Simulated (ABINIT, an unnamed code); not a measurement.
# BaF2 (Frankdicksonite): G0W0 with ABINIT, start to end, part 2 of 3

Wanted: ground state, empty states, screening and self-energy for BaF2 (Frankdicksonite).

ABINIT 10.8.3; LDA and many-body steps on it, plane waves. Known limits of the many-body steps: not at the basis limit; no spin-orbit coupling.

So far. Step 2 (Ground state): The gap is indirect, with the least direct gap 0.07 eV higher.

### 3. Bands along the symmetry lines

Level of this step: DFT, LDA, plane waves, norm-conserving pseudopotentials (ABINIT).

The cheap functional maps the bands first; the places of the edges decide which points the dearer methods must see.

The input, run.abi:

```
acell 3*1.0 Angstrom
rprim 
  0.000000000000 3.100050000000 3.100050000000
  3.100050000000 0.000000000000 3.100050000000
  3.100050000000 3.100050000000 0.000000000000
ntypat 2
znucl 56 9
natom 3
typat 1 2 2
xred 
  0.000000000000 0.000000000000 0.000000000000
  0.250000000000 0.250000000000 0.250000000000
  0.750000000000 0.750000000000 0.750000000000
pp_dirpath "pseudos"
pseudos "Ba.upf, F.upf"
ecut 36
iscf -2
irdden 1
kptopt 0
nkpt 50
kpt 
  0.00000000 0.00000000 0.00000000
  0.06250000 0.00000000 0.06250000
  0.12500000 0.00000000 0.12500000
  0.18750000 0.00000000 0.18750000
  0.25000000 0.00000000 0.25000000
  0.31250000 0.00000000 0.31250000
  0.37500000 0.00000000 0.37500000
  0.43750000 0.00000000 0.43750000
  0.50000000 0.00000000 0.50000000
  0.51562500 0.03125000 0.51562500
  0.53125000 0.06250000 0.53125000
  0.54687500 0.09375000 0.54687500
  0.56250000 0.12500000 0.56250000
  0.57812500 0.15625000 0.57812500
  0.59375000 0.18750000 0.59375000
  0.60937500 0.21875000 0.60937500
  0.62500000 0.25000000 0.62500000
  0.37500000 0.37500000 0.75000000
  0.32812500 0.32812500 0.65625000
  0.28125000 0.28125000 0.56250000
  0.23437500 0.23437500 0.46875000
  0.18750000 0.18750000 0.37500000
  0.14062500 0.14062500 0.28125000
  0.09375000 0.09375000 0.18750000
  0.04687500 0.04687500 0.09375000
  0.00000000 0.00000000 0.00000000
  0.06250000 0.06250000 0.06250000
  0.12500000 0.12500000 0.12500000
  0.18750000 0.18750000 0.18750000
  0.25000000 0.25000000 0.25000000
  0.31250000 0.31250000 0.31250000
  0.37500000 0.37500000 0.37500000
  0.43750000 0.43750000 0.43750000
  0.50000000 0.50000000 0.50000000
  0.50000000 0.46875000 0.53125000
  0.50000000 0.43750000 0.56250000
  0.50000000 0.40625000 0.59375000
  0.50000000 0.37500000 0.62500000
  0.50000000 0.34375000 0.65625000
  0.50000000 0.31250000 0.68750000
  0.50000000 0.28125000 0.71875000
  0.50000000 0.25000000 0.75000000
  0.50000000 0.21875000 0.71875000
  0.50000000 0.18750000 0.68750000
  0.50000000 0.15625000 0.65625000
  0.50000000 0.12500000 0.62500000
  0.50000000 0.09375000 0.59375000
  0.50000000 0.06250000 0.56250000
  0.50000000 0.03125000 0.53125000
  0.50000000 0.00000000 0.50000000
istwfk *1
nband 19
nbdbuf 2
tolwfr 1e-08
nstep 40
prtwf 0
prtvol 0
indata_prefix "in"
outdata_prefix "out"
tmpdata_prefix "tmp"
```

Run with:

```sh
$ OMP_NUM_THREADS=1 mpirun -n 4 abinit run.abi > log
```

Numbers of over 12 decimals in the logs are rounded to 6 here.

The log of the run:

```text
.Version 10.8.3 of ABINIT. v10.8.2 released Aug 2026.

 Symmetries : space group Fm -3 m (#225); Bravais cF (face-center cubic)
[... echo of the input left out ...]
== DATASET  1 ==================================================================
-   mpi_nproc: 4, omp_nthreads: 1 (-1 if OMP is not activated)

--- !DatasetInfo
iteration_state: {dtset: 1, }
dimensions: {natom: 3, nkpt: 50, mband: 19, nsppol: 1, nspinor: 1, nspden: 1, mpw: 4184, }
cutoff_energies: {ecut:  36.0, pawecutdg:  -1.0, }
electrons: {nelect:   2.40000000E+01, charge:   0.00000000E+00, occopt:   1.00000000E+00, tsmear:   1.00000000E-02, }

 Real(R)+Recip(G) space primitive vectors, cartesian coordinates (Bohr,Bohr^-1):
 R(1)=  0.0000000  5.8582455  5.8582455  G(1)= -0.0853498  0.0853498  0.0853498
 R(2)=  5.8582455  0.0000000  5.8582455  G(2)=  0.0853498 -0.0853498  0.0853498
 R(3)=  5.8582455  5.8582455  0.0000000  G(3)=  0.0853498  0.0853498 -0.0853498
 Unit cell volume ucvol=  4.0209872E+02 bohr^3
 Angles (23,13,12)=  6.00000000E+01  6.00000000E+01  6.00000000E+01 degrees

 getcut: wavevector=  0.0000  0.0000  0.0000  ngfft=  48  48  48
         ecut(hartree)=     36.000   => boxcut(ratio)=   2.14507

--- Pseudopotential description ------------------------------------------------
- Ba Generated using ONCVPSP code by D. R. Hamann
- 56.00000  10.00000  180309                  znucl, zion, pspdat
12 -1012 2 -1 1912                            pspcod,pspxc,lmax,lloc,mmax
     nproj     2     2     2
  pspatm : epsatm=   25.95172157
         --- l  ekb(1:nproj) -->
             0    6.668455    0.685657
             1    5.046948    0.410312
             2    2.551809    0.419281
 pspatm: atomic psp has been read  and splines computed

- F Generated using ONCVPSP code by D. R. Hamann
-  9.00000   7.00000  201202                  znucl, zion, pspdat
12 -1012 2 -1 824                             pspcod,pspxc,lmax,lloc,mmax
     nproj     2     2     1
  pspatm : epsatm=    4.94580260
         --- l  ekb(1:nproj) -->
[...]
2   -2.364936
 pspatm: atomic psp has been read  and splines computed

--------------------------------------------------------------------------------

================================================================================
 prteigrs : about to open file out_EIG
 Non-SCF case, kpt    1 (  0.00000  0.00000  0.00000), residuals and eigenvalues=
  4.19E-09  8.06E-10  2.04E-09  3.59E-09  5.01E-09  5.64E-09  2.26E-09  3.09E-09
  6.67E-09  3.01E-09  4.67E-09  4.80E-09  3.91E-09  4.22E-09  5.76E-09  1.29E-09
[...]
-8.3053E-01 -6.6507E-01 -6.6420E-01 -2.7156E-01 -2.7156E-01 -2.7156E-01
 -4.2905E-02 -4.2905E-02 -4.2905E-02  9.8693E-03  9.8693E-03  9.8693E-03
  2.4970E-01  3.4961E-01  3.4961E-01  4.3126E-01  4.3126E-01  4.3126E-01
  5.6073E-01
 Non-SCF case, kpt    2 (  0.06250  0.00000  0.06250), residuals and eigenvalues=
  4.87E-09  1.63E-09  8.25E-10  5.95E-09  8.24E-09  9.28E-09  1.74E-09  6.80E-09
[...]
5.6104E-01
 Non-SCF case, kpt    3 (  0.12500  0.00000  0.12500), residuals and eigenvalues=
[...]
5.6218E-01
[...]
Non-SCF case, kpt   49 (  0.50000  0.03125  0.53125), residuals and eigenvalues=
[...]
5.4714E-01
 Non-SCF case, kpt   50 (  0.50000  0.00000  0.50000), residuals and eigenvalues=
[...]
-4.4740E-02 -1.8345E-04 -1.8345E-04  1.1293E-03  1.1293E-03  7.7618E-03
  2.7251E-01  3.4234E-01  4.0752E-01  4.5482E-01  4.5482E-01  4.7784E-01
  5.4757E-01

--- !ResultsGS
iteration_state: {dtset: 1, }
comment   : Summary of ground state results
lattice_vectors:
- [  0.0000000,   5.8582455,   5.8582455, ]
- [  5.8582455,   0.0000000,   5.8582455, ]
- [  5.8582455,   5.8582455,   0.0000000, ]
lattice_lengths: [   8.28481,    8.28481,    8.28481, ]
lattice_angles: [ 60.000,  60.000,  60.000, ] # degrees, (23, 13, 12)
lattice_volume:   4.0209872E+02
convergence: {deltae:  0.000E+00, res2:  0.000E+00, residm:  9.963E-09, diffor:  0.000E+00, }
etotal    :  -7.75813947E+01
entropy   :   0.00000000E+00
fermie    :   1.26191632E-02
cartesian_stress_tensor: null
pressure_GPa: null
xred      :
- [  0.0000E+00,   0.0000E+00,   0.0000E+00, Ba]
- [  2.5000E-01,   2.5000E-01,   2.5000E-01,  F]
- [  7.5000E-01,   7.5000E-01,   7.5000E-01,  F]
cartesian_forces: null
force_length_stats: {min: null, max: null, mean: null, }

 Integrated electronic density in atomic spheres:
 ------------------------------------------------
 Atom  Sphere_radius  Integrated_density
[...]
================================================================================

 ----iterations are completed or convergence reached----

 Mean square residual over all n,k,spin=   48.605E-10; max=  99.635E-10
 reduced coordinates (array xred) for    3 atoms
[...]
cartesian coordinates (angstrom) at end:
    1      0.000000     0.000000     0.000000
    2      1.550025     1.550025     1.550025
    3      4.650075     4.650075     4.650075
 length scales=  1.889726125908  1.889726125908  1.889726125908 bohr
              =  1.000000000000  1.000000000000  1.000000000000 angstroms
 prteigrs : about to open file out_EIG
 Eigenvalues (hartree) for nkpt=  50  k points:
 kpt#   1, nband= 19, wtk=  1.00000, kpt=  0.0000  0.0000  0.0000 (reduced coord)
[...]
kpt#   2, nband= 19, wtk=  1.00000, kpt=  0.0625  0.0000  0.0625 (reduced coord)
[...]
kpt#   3, nband= 19, wtk=  1.00000, kpt=  0.1250  0.0000  0.1250 (reduced coord)
[...]
kpt#  49, nband= 19, wtk=  1.00000, kpt=  0.5000  0.0313  0.5313 (reduced coord)
[...]
0.45485    0.48453    0.54714
 kpt#  50, nband= 19, wtk=  1.00000, kpt=  0.5000  0.0000  0.5000 (reduced coord)
  -0.82035   -0.67763   -0.66987   -0.28691   -0.28691   -0.26507   -0.04474   -0.00018
  -0.00018    0.00113    0.00113    0.00776    0.27251    0.34234    0.40752    0.45482
   0.45482    0.47784    0.54757

== END DATASET(S) ==============================================================
================================================================================

 -outvars: echo values of variables after computation  --------
            nband          19
             nkpt          50
          spgroup         225
 [... the other variables as echoed above ...]

 Calculation completed.
```

Numbers from this step:

```yaml
gap: 6.430 eV
k_of_the_valence_top: 0.2344, 0.2344, 0.4688
k_of_the_conduction_bottom: 0, 0, 0
least_direct_gap: 6.526 eV
```

The gap is 6.430 eV, −0.021 eV from the run before at this level.

The electronic bands at the labelled points (eV, zero at the top of the highest filled band):

| point | band 9 | band 10 | band 11 | band 12 | band 13 | band 14 | band 15 | band 16 |
| --- | --- | --- | --- | --- | --- | --- | --- | --- |
| Γ | -1.53 | -0.10 | -0.10 | -0.10 | 6.43 | 9.15 | 9.15 | 11.37 |
| halfway | -0.91 | -0.90 | -0.05 | -0.05 | 7.62 | 9.02 | 9.79 | 10.18 |
| X | -0.37 | -0.33 | -0.33 | -0.15 | 7.05 | 8.95 | 10.72 | 12.01 |
| halfway | -0.40 | -0.34 | -0.31 | -0.17 | 7.12 | 9.06 | 10.44 | 11.31 |
| U | -0.55 | -0.36 | -0.22 | -0.18 | 7.33 | 9.31 | 9.90 | 10.61 |
| jump to K | -0.55 | -0.36 | -0.22 | -0.18 | 7.33 | 9.31 | 9.90 | 10.61 |
| halfway | -0.81 | -0.66 | -0.28 | -0.01 | 7.89 | 8.98 | 9.27 | 10.47 |
| Γ | -1.53 | -0.10 | -0.10 | -0.10 | 6.43 | 9.15 | 9.15 | 11.37 |
| halfway | -0.96 | -0.44 | -0.16 | -0.16 | 7.61 | 9.11 | 9.11 | 10.73 |
| L | -0.69 | -0.37 | -0.18 | -0.18 | 9.00 | 9.12 | 9.12 | 9.37 |
| halfway | -0.84 | -0.32 | -0.24 | -0.10 | 7.80 | 9.38 | 9.46 | 10.18 |
| W | -0.36 | -0.36 | -0.32 | -0.21 | 7.34 | 9.76 | 9.82 | 9.82 |
| halfway | -0.37 | -0.35 | -0.34 | -0.18 | 7.18 | 9.17 | 10.23 | 10.88 |
| X | -0.37 | -0.33 | -0.33 | -0.15 | 7.05 | 8.95 | 10.72 | 12.01 |

### 4. Empty states on the mesh, 4×4×4 mesh, 155 bands

The sums over transitions need many empty states on a uniform mesh; this step solves for them.

The input, run.abi:

```
acell 3*1.0 Angstrom
rprim 
  0.000000000000 3.100050000000 3.100050000000
  3.100050000000 0.000000000000 3.100050000000
  3.100050000000 3.100050000000 0.000000000000
ntypat 2
znucl 56 9
natom 3
typat 1 2 2
xred 
  0.000000000000 0.000000000000 0.000000000000
  0.250000000000 0.250000000000 0.250000000000
  0.750000000000 0.750000000000 0.750000000000
pp_dirpath "pseudos"
pseudos "Ba.upf, F.upf"
ecut 36
ngkpt 4 4 4
nshiftk 1
shiftk 0 0 0
kptopt 1
chksymbreak 0
irdden 1
istwfk *1
nband 155
prtvol 0
optdriver 6
gwr_task "HDIAGO"
paral_kgb 0
occopt 1
indata_prefix "in"
outdata_prefix "out"
tmpdata_prefix "tmp"
```

The log of the run:

```text
[banner, memory and clock lines left out]
.Version 10.8.3 of ABINIT. v10.8.2 released Aug 2026.

 Symmetries : space group Fm -3 m (#225); Bravais cF (face-center cubic)
[... echo of the input left out ...]
== DATASET  1 ==================================================================
-   mpi_nproc: 4, omp_nthreads: 1 (-1 if OMP is not activated)

--- !DatasetInfo
iteration_state: {dtset: 1, }
dimensions: {natom: 3, nkpt: 8, mband: 155, nsppol: 1, nspinor: 1, nspden: 1, mpw: 4184, }
cutoff_energies: {ecut:  36.0, pawecutdg:  -1.0, }
electrons: {nelect:   2.40000000E+01, charge:   0.00000000E+00, occopt:   1.00000000E+00, tsmear:   1.00000000E-02, }

.Using double precision arithmetic; gwpc =  8

- Reading GS density from: in_DEN

--- Pseudopotential description ------------------------------------------------
- Ba Generated using ONCVPSP code by D. R. Hamann
- 56.00000  10.00000  180309                  znucl, zion, pspdat
12 -1012 2 -1 1912                            pspcod,pspxc,lmax,lloc,mmax
     nproj     2     2     2
  pspatm : epsatm=   25.95172157
         --- l  ekb(1:nproj) -->
             0    6.668455    0.685657
             1    5.046948    0.410312
             2    2.551809    0.419281
 pspatm: atomic psp has been read  and splines computed

- F Generated using ONCVPSP code by D. R. Hamann
-  9.00000   7.00000  201202                  znucl, zion, pspdat
12 -1012 2 -1 824                             pspcod,pspxc,lmax,lloc,mmax
     nproj     2     2     1
  pspatm : epsatm=    4.94580260
         --- l  ekb(1:nproj) -->
             0    6.487052    1.061847
             1   -4.029087   -1.312559
             2   -2.364936
 pspatm: atomic psp has been read  and splines computed

   8.60239842E+02                                ecore*ucvol(ha*bohr**3)

 Total charge density [el/Bohr^3]
)     Maximum=    1.4438E+00  at reduced coord.    0.7500    0.7708    0.7917
)     Minimum=    4.3541E-04  at reduced coord.    0.5000    0.5000    0.5000
   Integrated=    2.4000E+01

 === KS gaps after direct diagonalization ===
 Indirect band gap semiconductor
 Fundamental gap:     6.433 (eV)
   VBM:     0.362 (eV) at k: [-2.5000E-01,  2.5000E-01,  0.0000E+00]
   CBM:     6.795 (eV) at k: [ 0.0000E+00,  0.0000E+00,  0.0000E+00]
 Direct gap:         6.526 (eV) at k: [ 0.0000E+00,  0.0000E+00,  0.0000E+00]

== END DATASET(S) ==============================================================

 -outvars: echo values of variables after computation  --------
           etotal      0.0000000000E+00
            nband         155
             nkpt           8
          spgroup         225
 [... the other variables as echoed above ...]

 Calculation completed.
```

Numbers from this step:

* gap: 6.433 eV
* k of the valence top: -0.25, 0.25, 0
* k of the conduction bottom: 0, 0, 0
* least direct gap: 6.526 eV
* k points computed: 8
* lowest point of the top converged band, above the valence top: 94.5661 eV

On this mesh the gap is 6.433 eV.

### 5. Screening, 4×4×4 mesh, 147 bands, screening to 176.9 eV

The RPA dielectric matrix is built and inverted for each q.

This step: RPA screening on LDA, plane waves, norm-conserving pseudopotentials.

run.abi, as its differences from that of step 4:

```diff
@@ -21,10 +21,11 @@
 chksymbreak 0
-irdden 1
 istwfk *1
-nband 155
-prtvol 0
-optdriver 6
-gwr_task "HDIAGO"
-paral_kgb 0
 occopt 1
+irdwfk 1
+optdriver 3
+nband 147
+ecuteps 6.5
+inclvkb 2
+awtr 1
+symchi 1
 indata_prefix "in"
```

The log of the run:

```text
.Version 10.8.3 of ABINIT. v10.8.2 released Aug 2026.

 Symmetries : space group Fm -3 m (#225); Bravais cF (face-center cubic)
[... echo of the input left out ...]
== DATASET  1 ==================================================================
-   mpi_nproc: 4, omp_nthreads: 1 (-1 if OMP is not activated)

--- !DatasetInfo
iteration_state: {dtset: 1, }
dimensions: {natom: 3, nkpt: 8, mband: 147, nsppol: 1, nspinor: 1, nspden: 1, mpw: 4184, }
cutoff_energies: {ecut:  36.0, pawecutdg:  -1.0, }
electrons: {nelect:   2.40000000E+01, charge:   0.00000000E+00, occopt:   1.00000000E+00, tsmear:   1.00000000E-02, }

 SCREENING: Calculation of the susceptibility and dielectric matrices

 Based on a program developped by R.W. Godby, V. Olevano, G. Onida, and L. Reining.
 Incorporated in ABINIT by V. Olevano, G.-M. Rignanese, and M. Torrent.
.Using double precision arithmetic ; gwpc =  8

[... cell and pseudopotentials left out ...]
--------------------------------------------------------------------------------

 ==== K-mesh for the wavefunctions ====
 Number of points in the irreducible wedge :     8
[... list of points left out ...]
 Together with 48 symmetry operations and time-reversal symmetry
 yields    64 points in the full Brillouin Zone.

 ==== Q-mesh for the screening function ====
 Number of points in the irreducible wedge :     8
[... list of points left out ...]
 Together with 48 symmetry operations and time-reversal symmetry
 yields    64 points in the full Brillouin Zone.

 setmesh: FFT mesh size selected  =    32x   32x   32
          total number of points  =        32768

 vcoul_init : cutoff-mode = AUXILIARY_FUNCTION
 q-points for optical limit:   1
     1)      0.000010    0.000020    0.000030

- screening: taking advantage of time-reversal symmetry
- Maximum band index for partially occupied states nbvw = 12
- Remaining bands to be divided among processors   nbcw = 135
- Number of bands treated by each node ~33

 Number of electrons calculated from density =   24.0000; Expected =   24.0000
 average of density, n =  0.059687
 r_s =    1.5874
 omega_plasma =   23.5665 [eV]

 calculating chi0 at frequencies [eV] :
  1    0.000000E+00    0.000000E+00
  2    0.000000E+00    2.356649E+01

--------------------------------------------------------------------------------
  q-point number  1        q = ( 0.000000, 0.000000, 0.000000) [r.l.u.]
--------------------------------------------------------------------------------
[... chi0 elements left out ...]
 For q-point:  0.000010 0.000020 0.000030
  dielectric constant =   2.3051
  dielectric constant without local fields =   2.5810

  Average fulfillment of the sum rule on Im[epsilon] for q-point    1 :     74.26  [%]
[... wings left out ...]
  q-point number  2        q = ( 0.250000, 0.000000, 0.000000) [r.l.u.]
--------------------------------------------------------------------------------
[... chi0 elements left out ...]
  Average fulfillment of the sum rule on Im[epsilon] for q-point    2 :     84.06  [%]

 [... 6 further q-points ...]
```

This step gave:

* ε∞ with local fields, on this mesh, along the program's q direction: 2.305
* the same without local fields: 2.581
* plasma frequency: 23.57 eV
* plane waves in the screening matrix: 331

Local fields lower ε∞ by 11 %.

(Part 2 of 3 ends here.)

[Paths, hosts, dates, memory and timing lines, banners, echoed tables and standing remarks are left out of the program output.]

[Logs are printed without paths, hosts, clocks, repeated set-up lines and the standing remarks that a program may print on its own settings, such as how far it seeks lower states.]

[Runs of the session that timed out or met a known fault of the program may be left out.]

[Hosts, paths, dates, database ids (printed as entryN), source tags and the programs' standing remarks are cut or masked in the printed files.]

[G0W0 gaps are taken among the corrected bands and points alone; a level outside them can change the order at an edge.]

[Where the unnamed code stands beside ABINIT at settings called matched, ABINIT's density can come from a denser mesh and the files from another edition; pairs whose starting gaps differed by over 0.03 eV were left out, so agreement reads better than it is.]
